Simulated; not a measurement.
# Al (P6_3/mmc, 2 atoms in the cell): vibrational entropy S against temperature, fitted and tested on a withheld row

This is not the structure that Al takes at ambient pressure and room temperature (fcc); it is a model or a phase of other conditions.

System: Al (P6_3/mmc, 2 atoms in the cell), 2 Al in the cell. Cell as run: a = 2.839, b = 2.839, c = 4.666 Å, angles 90.0, 90.0, 120.0°, 2 atoms. From the study “Al (P6_3/mmc, 2 atoms in the cell): from the cell to its phonons”.

Method: DFT PBEsol, scalar-relativistic, plane waves, PseudoDojo norm-conserving pseudopotentials. Settings shared by all rows: cutoff 544.228 eV, 15×15×8 k-mesh, 3×3×2 q-mesh, Methfessel-Paxton occupations, smearing width 0.15 eV. The q mesh stands for a supercell only 8.5 Å across, so branches between the solved wavevectors are rough. These are harmonic frequencies at zero temperature: anharmonic shifts, linewidths and thermal expansion are left out.

Harmonic thermodynamic functions per atom, from the density of states. Interpolated from a 3×3×2 q mesh, rough between the solved points.

Computed values, one withheld:

```tsv
temperature (K)	vibrational entropy S (J/mol-atom/K)
0	0.00
50	1.51
100	7.16
200	19.04
300	27.90
400	34.61
500	39.95
600	44.38
700	?
800	51.43
900	54.34
1000	56.94
```

**Question.** Choose a law, fit it, and give the withheld vibrational entropy S (temperature = 700 K).

**Law.** At high temperature the harmonic entropy is S = 3R [ln(T/θ₀) + 1] + b/T², with kθ₀ the geometric mean of ħω, so S − 3R ln T is a straight line in 1/T² (3R = 24.943 J/(mol K), T in K). Only rows from 300 K up are used. In symbols, S − 3R ln T = c0 + c1 (10⁴/T²), with vibrational entropy S in J/mol-atom/K.

**Fit.** Least squares on 7 rows: the means are 0.0399084 for 10⁴/T² and -115.066 for S − 3R ln T; the sums about the means are Sxx = 0.00797109 and Sxy = 0.0781363. So c1 = Sxy/Sxx = 9.8025 and c0 = -115.066 − c1 × 0.0399084 = -115.457.

```tsv
temperature (K)	10⁴/T²	S − 3R ln T	computed	fit	computed − fit
300	0.11111	-114.3717	27.90	27.904	-0.004
400	0.0625	-114.8375	34.61	34.603	0.007
500	0.04	-115.0635	39.95	39.949	0.001
600	0.027778	-115.1812	44.38	44.376	0.004
800	0.015625	-115.3069	51.43	51.433	-0.003
900	0.012346	-115.3349	54.34	54.339	0.001
1000	0.01	-115.3629	56.94	56.944	-0.004
```

The intercept is 3R (1 − ln θ₀), so θ₀ = exp(1 − c0/3R) = 278 K, or 193 cm⁻¹.

**Prediction.** At temperature = 700 K, 10⁴/T² = 0.020408, the fit gives S − 3R ln T = -115.2570, so the law predicts 48.149 J/mol-atom/K. The computed value is 48.15 J/mol-atom/K, within one unit of its last digit of the prediction. The row lies between fitted rows, so this is an interpolation.

Run time: 21 s on 4 threads of Arm Neoverse V2, shared host (DFPT phonons, PBEsol, Al, 2 atoms, k-mesh 15×15×8, cutoff 544.2 eV, q-mesh 3×3×2).

[Logs are printed without paths, hosts, clocks, repeated set-up lines and the standing remarks that a program may print on its own settings, such as how far it seeks lower states.]

[Hosts, paths, dates, database ids (printed as entryN), source tags and the programs' standing remarks are cut or masked in the printed files.]
